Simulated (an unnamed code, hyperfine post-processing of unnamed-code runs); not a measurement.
# A contact shift by hand: 91Zr in ZrMnF6

A spin-polarised calculation (DFT, PBEsol+U, plane-wave PAW, default files (PAW set soft_2), collinear spin, scalar-relativistic; the unnamed code) with all Mn moments parallel (S = 2.5 each) puts a spin density ρ↑ − ρ↓ of 0.4699 e/Å³, counted along the moments, at one Zr nucleus (6 Mn through links of 180° (6)). Take g = 2, spin-only moments and Θ = 0 K (a pure Curie law); γ/2π of 91Zr is -3.9748 MHz/T.

**Task.** Find the contact field, the hyperfine constant and the contact shift at 330 K and 360 K, supposing that the crystal is a paramagnet with these local moments at both.

1. A spin density ρ_s carries a moment density μB ρ_s, and the contact field is B_c = (2μ₀/3) μB ρ_s. For 1 e/Å³ that is 7.769 T, so B_c = 3.651 T.

2. With H = A S·I summed over the ions, A = γB_c/(2πS) = -3.9748 × 3.651 / 2.5 = -5.80 MHz.

3. In a field B0 the paramagnet reaches only a fraction of saturation, M/M_sat = g μB (S + 1) B0 / [3 k_B (T − Θ)]. At 330 K this is 4.7495e-03 per tesla, or 3.35 % at 7.05 T.

4. The shift is that fraction of B_c over B0, so B0 drops out: δ = 3.651 × 4.7495e-03 × 10⁶ = 17300 ppm at 330 K.

5. At 360 K it scales by (330 − Θ)/(360 − Θ) = 0.917, to 15900 ppm.

6. The sign says that the spin at the nucleus is parallel to the Mn moments, as where half-filled orbitals delocalise onto the site. Over this level and the 2 others of the session's ladder with the same moment and an open gap (any hybrids aside), the field runs from 3.65 to 4.81 T. Orbital and pseudocontact parts are not included.

Cost of the run (unnamed code, SCF and fields at the nuclei, PBEsol+U, spin-polarised, ZrMnF6, 16 atoms, k-mesh 5×5×5, cutoff 420 eV): 31 s of wall time on 4 threads of Arm Neoverse V1, shared host.

[Hosts, paths, dates, database ids (printed as entryN), source tags and the programs' standing remarks are cut or masked in the printed files.]
